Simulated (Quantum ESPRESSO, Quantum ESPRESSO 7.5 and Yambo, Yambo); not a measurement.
## A GW chain in Yambo: MgSiP2 (I-42d)

How does a plane-wave GW calculation on MgSiP2 (I-42d) run from the first input to the gap?

Calculated with Quantum ESPRESSO 7.5 and Yambo 5.3.0; LDA and many-body steps on it, plane waves.

**Experimental background.**

- Gap 2.34 eV: optical gap from short-wave transmission cut-off at 0.53 um; UV-vis-NIR transmittance; bulk crystal (BaCl2 flux-grown crystal, polished wafer 0.5 mm thick) (“Uncovering a Vital Band Gap Mechanism of Pnictides”, 2022, pmc:9109059).

## 1. Starting point

It takes space group I-42d (No. 122, tetragonal). Conventional cell: a = 5.721 Å, b = 5.721 Å, c = 10.095 Å, α = 90.00°, β = 90.00°, γ = 90.00°. Nearest to Mg lie 4 P at 2.54 Å. Nearest to Si lie 4 P at 2.25 Å. Nearest to P lie 2 Si at 2.25 Å and 2 Mg at 2.54 Å. Farther neighbours are not listed.

Geometry: measured (diffraction); atoms relaxed with LDA. The runs that relaxed it are not among those shown.

## 2. Ground state

This step: Quantum ESPRESSO 7.5; DFT, LDA, plane waves, norm-conserving pseudopotentials.

The ground-state density comes first.

pw.in reads:

```
&control
  calculation = 'scf'
  prefix = 'x'
  outdir = 'o'
  pseudo_dir = 'pseudo'
/
&system
  ibrav = 0
  nat = 8
  ntyp = 3
  ecutwfc = 76.0
  nbnd = 32
  force_symmorphic = .true.
/
&electrons
  conv_thr = 1e-10
  electron_maxstep = 80
  mixing_beta = 0.5
/
ATOMIC_SPECIES
  Mg 24.305 Mg.upf
  Si 28.085 Si.upf
  P 30.974 P.upf
CELL_PARAMETERS angstrom
  -2.8605000000 2.8605000000 5.0475000000
  2.8605000000 -2.8605000000 5.0475000000
  2.8605000000 2.8605000000 -5.0475000000
ATOMIC_POSITIONS crystal
  Mg 0.5000000000 0.5000000000 0.0000000000
  Mg 0.2500000000 0.7500000000 0.5000000000
  Si 0.0000000000 0.0000000000 0.0000000000
  Si 0.7500000000 0.2500000000 0.5000000000
  P 0.3750000000 0.3322693242 0.4572693242
  P 0.6677306758 0.1250000000 1.0427306758
  P 0.8750000000 0.9177306758 0.5427306758
  P 0.0822693242 0.6250000000 -0.0427306758
K_POINTS automatic
  6 6 6 0 0 0
```

Launch:

```bash
$ OMP_NUM_THREADS=1 mpirun -n 32 pw.x -nk 8 -in pw.in > pw.out
```

Output:

```text
Program PWSCF v.7.5 starts

     This program is part of the open-source Quantum ESPRESSO suite
     for quantum simulation of materials; please cite
         "P. Giannozzi et al., J. Phys.:Condens. Matter 21 395502 (2009);
         "P. Giannozzi et al., J. Phys.:Condens. Matter 29 465901 (2017);
         "P. Giannozzi et al., J. Chem. Phys. 152 154105 (2020);
     in publications or presentations arising from this work. More details at
     Message from routine setup:
     using ibrav=0 with symmetry is DISCOURAGED, use correct ibrav instead

     bravais-lattice index     =            0
     lattice parameter (alat)  =      12.2238  a.u.
     unit-cell volume          =    1114.8510 (a.u.)^3
     number of atoms/cell      =            8
     number of atomic types    =            3
     number of electrons       =        48.00
     number of Kohn-Sham states=           32
     kinetic-energy cutoff     =      76.0000  Ry
     charge density cutoff     =     304.0000  Ry
     scf convergence threshold =      1.0E-10
     mixing beta               =       0.5000
     number of iterations used =            8  plain     mixing
     Exchange-correlation= SLA  PW   NOGX NOGC
                           (   1   4   0   0   0   0   0)

     celldm(1)=  12.223793  celldm(2)=   0.000000  celldm(3)=   0.000000
     celldm(4)=   0.000000  celldm(5)=   0.000000  celldm(6)=   0.000000

     crystal axes: (cart. coord. in units of alat)
               a(1) = (  -0.442216   0.442216   0.780314 )
               a(2) = (   0.442216  -0.442216   0.780314 )
               a(3) = (   0.442216   0.442216  -0.780314 )

     reciprocal axes: (cart. coord. in units 2 pi/alat)
               b(1) = (  0.000000  1.130668  0.640768 )
               b(2) = (  1.130668  0.000000  0.640768 )
               b(3) = (  1.130668  1.130668  0.000000 )
     Pseudo is Norm-conserving, Zval = 10.0
     Generated using ONCVPSP code by D. R. Hamann
     Using radial grid of 1510 points,  4 beta functions with:
     Pseudo is Norm-conserving + core correction, Zval =  4.0
     Generated using ONCVPSP code by D. R. Hamann
     Using radial grid of 1510 points,  6 beta functions with:
     Pseudo is Norm-conserving + core correction, Zval =  5.0
     Generated using ONCVPSP code by D. R. Hamann
     Using radial grid of 1298 points,  6 beta functions with:
     Mg               10.00    24.30500     Mg( 1.00)
     Si                4.00    28.08500     Si( 1.00)
     P                 5.00    30.97400     P ( 1.00)

      4 Sym. Ops. (no inversion) found

   Cartesian axes

     site n.     atom                  positions (alat units)
         1        Mg     tau(   1) = (   0.0000000   0.0000000   0.7803136  )
         2        Mg     tau(   2) = (   0.4422164  -0.0000000   0.3901568  )
         3        Si     tau(   3) = (   0.0000000   0.0000000   0.0000000  )
         4        Si     tau(   4) = (   0.0000000   0.4422164   0.3901568  )
         5        P      tau(   5) = (   0.1833158   0.2211082   0.1950784  )
         6        P      tau(   6) = (   0.2211082   0.7011170  -0.1950784  )
         7        P      tau(   7) = (   0.2589006   0.2211082   0.9753920  )
         8        P      tau(   8) = (   0.2211082  -0.2589006   0.5852352  )

     number of k points=    36
                       cart. coord. in units 2pi/alat
        k(    1) = (   0.0000000   0.0000000   0.0000000), wk =   0.0092593
        k(    2) = (   0.1884447   0.1884447   0.0000000), wk =   0.0370370
        k(    3) = (   0.3768894   0.3768894   0.0000000), wk =   0.0370370
        k(    4) = (  -0.5653341  -0.5653341   0.0000000), wk =   0.0185185
        k(    5) = (   0.1884447   0.0000000   0.1067947), wk =   0.0740741
        k(    6) = (   0.3768894   0.1884447   0.1067947), wk =   0.0740741
        k(    7) = (   0.5653341   0.3768894   0.1067947), wk =   0.0740741
        k(    8) = (   0.3768894   0.0000000   0.2135893), wk =   0.0740741
        k(    9) = (   0.5653341   0.1884447   0.2135893), wk =   0.0740741
        k(   10) = (   0.7537788   0.3768894   0.2135893), wk =   0.0740741
     [... 24 further rows ...]
        k(   35) = (  -0.3768894  -0.9422235   0.1067947), wk =   0.0740741
        k(   36) = (   0.5653341   0.1884447   0.0000000), wk =   0.0370370

     Dense  grid:    99677 G-vectors     FFT dimensions: (  72,  72,  72)

     Initial potential from superposition of free atoms

     starting charge      47.9969, renormalised to      48.0000
     Starting wfcs are   34 randomized atomic wfcs

     per-process dynamical memory:    36.0 Mb

     Self-consistent Calculation

     iteration #  1     ecut=    76.00 Ry     beta= 0.50

     Threshold (ethr) on eigenvalues was too large:
     Diagonalizing with lowered threshold

     total energy              =    -310.00768720 Ry
     estimated scf accuracy    <       0.35188487 Ry

     iteration #  2     ecut=    76.00 Ry     beta= 0.50

     total energy              =    -310.05593594 Ry
     estimated scf accuracy    <       0.02547283 Ry

     iteration #  3     ecut=    76.00 Ry     beta= 0.50

     total energy              =    -310.05607590 Ry
     estimated scf accuracy    <       0.00430705 Ry

     iteration #  4     ecut=    76.00 Ry     beta= 0.50

     total energy              =    -310.05627197 Ry
     estimated scf accuracy    <       0.00007488 Ry

     iteration #  5     ecut=    76.00 Ry     beta= 0.50

     total energy              =    -310.05630374 Ry
     estimated scf accuracy    <       0.00000555 Ry

     iteration #  6     ecut=    76.00 Ry     beta= 0.50

     total energy              =    -310.05630440 Ry
     estimated scf accuracy    <       0.00000106 Ry

     iteration #  7     ecut=    76.00 Ry     beta= 0.50

     total energy              =    -310.05630473 Ry
     estimated scf accuracy    <       0.00000037 Ry

     iteration #  8     ecut=    76.00 Ry     beta= 0.50

     total energy              =    -310.05630479 Ry
     estimated scf accuracy    <          2.6E-09 Ry

     iteration #  9     ecut=    76.00 Ry     beta= 0.50

     total energy              =    -310.05630480 Ry
     estimated scf accuracy    <          7.8E-10 Ry

     iteration # 10     ecut=    76.00 Ry     beta= 0.50

     End of self-consistent calculation

          k = 0.0000 0.0000 0.0000 ( 12431 PWs)   bands (ev):

   -69.0124 -69.0122 -36.4808 -36.4789 -36.4297 -36.4297 -36.4285 -36.4285
    -7.1508  -4.2590  -4.2590  -4.0645  -3.0740   0.2877   1.0238   1.0238
     1.3529   2.0119   2.4130   3.4588   3.4588   4.8938   4.8938   5.2150
     6.3820   7.4412   7.9837   8.9982   8.9982   9.0625  10.2750  10.2750

          k = 0.1884 0.1884 0.0000 ( 12429 PWs)   bands (ev):

   -69.0124 -69.0123 -36.4807 -36.4791 -36.4295 -36.4295 -36.4286 -36.4286
    -6.9998  -4.6939  -4.3749  -4.1220  -2.6211  -0.1331   1.0204   1.4230
     1.7715   1.8500   2.7331   3.4717   3.5479   4.1040   4.7656   4.8060
     6.8509   8.3570   8.3711   8.9788   9.1134   9.3955   9.9705  10.0006

          k = 0.3769 0.3769 0.0000 ( 12485 PWs)   bands (ev):

   -69.0123 -69.0123 -36.4804 -36.4795 -36.4294 -36.4294 -36.4290 -36.4288
    -6.5812  -5.3542  -4.5465  -4.3265  -1.8927  -0.6995   1.0865   1.4075
     1.7231   2.6969   2.8221   3.6372   3.8550   3.9769   4.5213   4.6769
     7.5045   8.0404   8.7185   8.9760   9.2237   9.2834   9.4424  10.6399

          k =-0.5653-0.5653 0.0000 ( 12458 PWs)   bands (ev):

     [... further k-points ...]

     highest occupied, lowest unoccupied level (ev):     5.2150    6.3820

!    total energy              =    -310.05630480 Ry
     estimated scf accuracy    <          3.8E-11 Ry

     The total energy is the sum of the following terms:
     one-electron contribution =    -198.04558900 Ry
     hartree contribution      =     105.81988119 Ry
     xc contribution           =     -53.52620838 Ry
     ewald contribution        =    -164.30438860 Ry

     convergence has been achieved in  10 iterations

     XML data file, charge density, pseudopotentials, collected wavefunctions

=------------------------------------------------------------------------------=
   JOB DONE.
=------------------------------------------------------------------------------=
```

The job ended after 15 s (32 MPI ranks of Arm Neoverse V2, shared host; peak memory 2.4 GiB).

Numbers from this step:

```
total energy               : -4218.5309 eV
gap                        : 1.167 eV
k of the valence top       : 0, 0, 0
k of the conduction bottom : 0, 0, 0
least direct gap           : 1.167 eV
```

The gap is direct, at Γ.

## 3. Bands along the symmetry lines

Levels along a band path, at the cheap level, show where the edges lie and whether the meshes to come will hold them.

pw.in reads:

```
&control
  calculation = 'bands'
  prefix = 'x'
  outdir = 'o'
  pseudo_dir = 'pseudo'
/
&system
  ibrav = 0
  nat = 8
  ntyp = 3
  ecutwfc = 76.0
  nbnd = 30
  force_symmorphic = .true.
/
&electrons
  conv_thr = 1e-9
  electron_maxstep = 80
  diago_full_acc = .true.
  diago_thr_init = 5e-6
/
ATOMIC_SPECIES
  Mg 24.305 Mg.upf
  Si 28.085 Si.upf
  P 30.974 P.upf
CELL_PARAMETERS angstrom
  -2.8605000000 2.8605000000 5.0475000000
  2.8605000000 -2.8605000000 5.0475000000
  2.8605000000 2.8605000000 -5.0475000000
ATOMIC_POSITIONS crystal
  Mg 0.5000000000 0.5000000000 0.0000000000
  Mg 0.2500000000 0.7500000000 0.5000000000
  Si 0.0000000000 0.0000000000 0.0000000000
  Si 0.7500000000 0.2500000000 0.5000000000
  P 0.3750000000 0.3322693242 0.4572693242
  P 0.6677306758 0.1250000000 1.0427306758
  P 0.8750000000 0.9177306758 0.5427306758
  P 0.0822693242 0.6250000000 -0.0427306758
K_POINTS crystal
  76
  0.00000000 0.00000000 0.00000000 1
  0.00000000 0.00000000 0.06250000 1
  0.00000000 0.00000000 0.12500000 1
  0.00000000 0.00000000 0.18750000 1
  0.00000000 0.00000000 0.25000000 1
  0.00000000 0.00000000 0.31250000 1
  0.00000000 0.00000000 0.37500000 1
  0.00000000 0.00000000 0.43750000 1
  0.00000000 0.00000000 0.50000000 1
  0.03125000 0.03125000 0.46875000 1
  0.06250000 0.06250000 0.43750000 1
  0.09375000 0.09375000 0.40625000 1
  0.12500000 0.12500000 0.37500000 1
  0.15625000 0.15625000 0.34375000 1
  0.18750000 0.18750000 0.31250000 1
  0.21875000 0.21875000 0.28125000 1
  0.25000000 0.25000000 0.25000000 1
  0.21875000 0.28125000 0.21875000 1
  0.18750000 0.31250000 0.18750000 1
  0.15625000 0.34375000 0.15625000 1
  0.12500000 0.37500000 0.12500000 1
  0.09375000 0.40625000 0.09375000 1
  0.06250000 0.43750000 0.06250000 1
  0.03125000 0.46875000 0.03125000 1
  0.00000000 0.50000000 0.00000000 1
  0.00000000 0.43750000 0.00000000 1
  0.00000000 0.37500000 0.00000000 1
  0.00000000 0.31250000 0.00000000 1
  0.00000000 0.25000000 0.00000000 1
  0.00000000 0.18750000 0.00000000 1
  0.00000000 0.12500000 0.00000000 1
  0.00000000 0.06250000 0.00000000 1
  0.00000000 0.00000000 0.00000000 1
  0.06250000 0.06250000 -0.06250000 1
  0.12500000 0.12500000 -0.12500000 1
  0.18750000 0.18750000 -0.18750000 1
  0.25000000 0.25000000 -0.25000000 1
  0.31250000 0.31250000 -0.31250000 1
  0.37500000 0.37500000 -0.37500000 1
  0.43750000 0.43750000 -0.43750000 1
  0.50000000 0.50000000 -0.50000000 1
  0.47878648 0.52121352 -0.47878648 1
  0.45757295 0.54242705 -0.45757295 1
  0.43635943 0.56364057 -0.43635943 1
  0.41514591 0.58485410 -0.41514591 1
  0.39393238 0.60606762 -0.39393238 1
  0.37271886 0.62728114 -0.37271886 1
  0.35150533 0.64849467 -0.35150533 1
  0.33029181 0.66970819 -0.33029181 1
  -0.33029181 0.33029181 0.33029181 1
  -0.28900533 0.28900533 0.28900533 1
  -0.24771886 0.24771886 0.24771886 1
  -0.20643238 0.20643238 0.20643238 1
  -0.16514591 0.16514591 0.16514591 1
  -0.12385943 0.12385943 0.12385943 1
  -0.08257295 0.08257295 0.08257295 1
  -0.04128648 0.04128648 0.04128648 1
  0.00000000 0.00000000 0.00000000 1
  -0.00000000 0.00000000 0.50000000 1
  -0.02007295 0.02007295 0.50000000 1
  -0.04014591 0.04014591 0.50000000 1
  -0.06021886 0.06021886 0.50000000 1
  -0.08029181 0.08029181 0.50000000 1
  -0.10036476 0.10036476 0.50000000 1
  -0.12043772 0.12043772 0.50000000 1
  -0.14051067 0.14051067 0.50000000 1
  -0.16058362 0.16058362 0.50000000 1
  0.50000000 0.50000000 -0.16058362 1
  0.50000000 0.50000000 -0.20301067 1
  0.50000000 0.50000000 -0.24543772 1
  0.50000000 0.50000000 -0.28786476 1
  0.50000000 0.50000000 -0.33029181 1
  0.50000000 0.50000000 -0.37271886 1
  0.50000000 0.50000000 -0.41514591 1
  0.50000000 0.50000000 -0.45757295 1
  0.50000000 0.50000000 -0.50000000 1
```

Launch:

```bash
$ OMP_NUM_THREADS=1 mpirun -n 32 pw.x -nk 32 -in pw.in > pw.out
```

Output:

```text
[banner, memory and clock lines left out]
Program PWSCF v.7.5 starts

     Atomic positions and unit cell read from directory:
     o/x.save/

     Message from routine setup:
     using ibrav=0 with symmetry is DISCOURAGED, use correct ibrav instead

     G-vector sticks info

     bravais-lattice index     =            0
     lattice parameter (alat)  =      12.2238  a.u.
     unit-cell volume          =    1114.8510 (a.u.)^3
     number of atoms/cell      =            8
     number of atomic types    =            3
     number of electrons       =        48.00
     number of Kohn-Sham states=           30
     kinetic-energy cutoff     =      76.0000  Ry
     charge density cutoff     =     304.0000  Ry
     Exchange-correlation= SLA  PW   NOGX NOGC
                           (   1   4   0   0   0   0   0)

     celldm(1)=  12.223793  celldm(2)=   0.000000  celldm(3)=   0.000000
     celldm(4)=   0.000000  celldm(5)=   0.000000  celldm(6)=   0.000000

     crystal axes: (cart. coord. in units of alat)
               a(1) = (  -0.442216   0.442216   0.780314 )
               a(2) = (   0.442216  -0.442216   0.780314 )
               a(3) = (   0.442216   0.442216  -0.780314 )

     reciprocal axes: (cart. coord. in units 2 pi/alat)
               b(1) = (  0.000000  1.130668  0.640768 )
               b(2) = (  1.130668  0.000000  0.640768 )
               b(3) = (  1.130668  1.130668  0.000000 )
     Pseudo is Norm-conserving, Zval = 10.0
     Generated using ONCVPSP code by D. R. Hamann
     Using radial grid of 1510 points,  4 beta functions with:
     Pseudo is Norm-conserving + core correction, Zval =  4.0
     Generated using ONCVPSP code by D. R. Hamann
     Using radial grid of 1510 points,  6 beta functions with:
     Pseudo is Norm-conserving + core correction, Zval =  5.0
     Generated using ONCVPSP code by D. R. Hamann
     Using radial grid of 1298 points,  6 beta functions with:
     Mg               10.00    24.30500     Mg( 1.00)
     Si                4.00    28.08500     Si( 1.00)
     P                 5.00    30.97400     P ( 1.00)

      4 Sym. Ops. (no inversion) found

   Cartesian axes

     site n.     atom                  positions (alat units)
         1        Mg     tau(   1) = (   0.0000000   0.0000000   0.7803136  )
         2        Mg     tau(   2) = (   0.4422164  -0.0000000   0.3901568  )
         3        Si     tau(   3) = (   0.0000000   0.0000000   0.0000000  )
         4        Si     tau(   4) = (   0.0000000   0.4422164   0.3901568  )
         5        P      tau(   5) = (   0.1833158   0.2211082   0.1950784  )
         6        P      tau(   6) = (   0.2211082   0.7011170  -0.1950784  )
         7        P      tau(   7) = (   0.2589006   0.2211082   0.9753920  )
         8        P      tau(   8) = (   0.2211082  -0.2589006   0.5852352  )

     number of k points=    76
                       cart. coord. in units 2pi/alat
        k(    1) = (   0.0000000   0.0000000   0.0000000), wk =   0.0263158
        k(    2) = (   0.0706668   0.0706668   0.0000000), wk =   0.0263158
        k(    3) = (   0.1413335   0.1413335   0.0000000), wk =   0.0263158
[...]
[... 64 further rows ...]
        k(   75) = (   0.0479709   0.0479709   0.6407680), wk =   0.0263158
        k(   76) = (   0.0000000   0.0000000   0.6407680), wk =   0.0263158

     Dense  grid:    99677 G-vectors     FFT dimensions: (  72,  72,  72)

     The potential is recalculated from file :
     o/x.save/charge-density

     Starting wfcs are   34 randomized atomic wfcs

     Band Structure Calculation

     End of band structure calculation

          k = 0.0000 0.0000 0.0000 ( 12431 PWs)   bands (ev):

   -69.0124 -69.0123 -36.4808 -36.4789 -36.4297 -36.4297 -36.4285 -36.4285
    -7.1508  -4.2590  -4.2590  -4.0645  -3.0740   0.2877   1.0238   1.0238
     1.3529   2.0119   2.4130   3.4588   3.4588   4.8938   4.8938   5.2150
     6.3820   7.4412   7.9837   8.9982   8.9982   9.0626

          k = 0.0707 0.0707 0.0000 ( 12425 PWs)   bands (ev):

[...]
6.4798   7.5744   8.1348   8.9408   8.9979   9.1794

          k = 0.1413 0.1413 0.0000 ( 12445 PWs)   bands (ev):

[...]
6.6930   7.9749   8.3471   8.9917   9.0047   9.3489

[...]
k =-0.0000-0.0000 0.4005 ( 12454 PWs)   bands (ev):

[...]
k = 0.0480-0.0000 0.6408 ( 12455 PWs)   bands (ev):

[...]
k = 0.0959-0.0000 0.6408 ( 12475 PWs)   bands (ev):

[...]
k = 0.1439-0.0000 0.6408 ( 12493 PWs)   bands (ev):

[...]
k = 0.7469-0.0000-0.0000 ( 12477 PWs)   bands (ev):

[...]
k = 0.6535-0.0000-0.0000 ( 12475 PWs)   bands (ev):

[...]
k = 0.5602 0.0000-0.0000 ( 12457 PWs)   bands (ev):

[...]
k = 0.4668-0.0000-0.0000 ( 12447 PWs)   bands (ev):

[...]
k = 0.3735 0.0000-0.0000 ( 12453 PWs)   bands (ev):

[...]
k = 0.2801 0.0000-0.0000 ( 12441 PWs)   bands (ev):

[...]
k = 0.1867 0.0000-0.0000 ( 12427 PWs)   bands (ev):

[...]
k = 0.6107 0.5199-0.0000 ( 12456 PWs)   bands (ev):

[...]
k = 0.6788 0.4519-0.0000 ( 12460 PWs)   bands (ev):

[...]
k = 0.0480 0.0480 0.6408 ( 12474 PWs)   bands (ev):

[...]
6.9796   6.9796   7.2444   7.2444   9.1957   9.1960

          k = 0.0000 0.0000 0.6408 ( 12434 PWs)   bands (ev):

[...]
-6.1702  -6.1702  -4.3492  -4.3492  -1.0374  -1.0374   1.8193   1.8193
     2.2822   2.2822   3.2626   3.2627   3.3100   3.3100   4.6200   4.6200
     7.0553   7.0553   7.1007   7.1007   9.1678   9.1678

     XML data file, pseudopotentials, collected wavefunctions
```

Elapsed: 11 s, on 32 MPI ranks; peak memory 4.2 GiB.

This step gave:

```yaml
gap: 1.167 eV
k_of_the_valence_top: 0, 0, 0
k_of_the_conduction_bottom: 0, 0, 0
least_direct_gap: 1.167 eV
```

The gap is 1.167 eV, as in the run before at this level.

The electronic bands at the labelled points (eV, zero at the top of the highest filled band):

```
     point  band 21  band 22  band 23  band 24  band 25  band 26  band 27  band 28
         Γ    -1.76    -0.32    -0.32     0.00     1.17     2.23     2.77     3.78
   halfway    -1.53    -1.01    -0.88    -0.50     1.97     3.05     3.70     3.85
         X    -0.90    -0.90    -0.39    -0.39     2.23     2.23     3.25     3.25
   halfway    -0.89    -0.89    -0.54    -0.54     2.37     2.37     3.21     3.21
         P    -0.78    -0.78    -0.78    -0.78     2.56     2.56     3.09     3.09
   halfway    -1.27    -1.01    -0.62    -0.53     2.61     2.62     3.34     3.44
         N    -1.38    -1.18    -0.67    -0.56     2.66     3.22     3.30     4.03
   halfway    -1.78    -1.19    -0.59    -0.28     2.14     2.80     3.25     3.42
         Γ    -1.76    -0.32    -0.32     0.00     1.17     2.23     2.77     3.78
   halfway    -1.63    -1.17    -0.70    -0.70     2.05     2.45     2.48     2.99
         M    -1.91    -1.91    -0.59    -0.59     1.84     1.84     1.89     1.89
   halfway    -1.87    -1.35    -0.83    -0.44     1.56     2.15     2.28     2.50
         S    -1.66    -1.28    -0.78    -0.20     1.77     2.80     3.10     3.23
jump to S0    -1.66    -1.28    -0.78    -0.20     1.77     2.80     3.10     3.23
   halfway    -1.81    -1.03    -0.76    -0.49     2.40     2.84     3.43     3.62
         Γ    -1.76    -0.32    -0.32     0.00     1.17     2.23     2.77     3.78
 jump to X    -0.90    -0.90    -0.39    -0.39     2.23     2.23     3.25     3.25
   halfway    -0.93    -0.93    -0.43    -0.43     2.31     2.31     3.42     3.42
         R    -1.01    -1.01    -0.53    -0.53     2.45     2.45     3.54     3.54
 jump to G    -1.01    -1.01    -0.53    -0.53     2.45     2.45     3.54     3.54
   halfway    -1.38    -1.38    -0.65    -0.65     1.94     1.94     2.79     2.79
         M    -1.91    -1.91    -0.59    -0.59     1.84     1.84     1.89     1.89
```

(Part 1 of 3 ends here.)

[Paths, hosts, dates, memory and timing lines, banners, echoed tables and standing remarks are left out of the program output.]

[Logs are printed without paths, hosts, clocks, repeated set-up lines and the standing remarks that a program may print on its own settings, such as how far it seeks lower states.]

[Runs of the session that timed out or met a known fault of the program may be left out.]

[Hosts, paths, dates, database ids (printed as entryN), source tags and the programs' standing remarks are cut or masked in the printed files.]
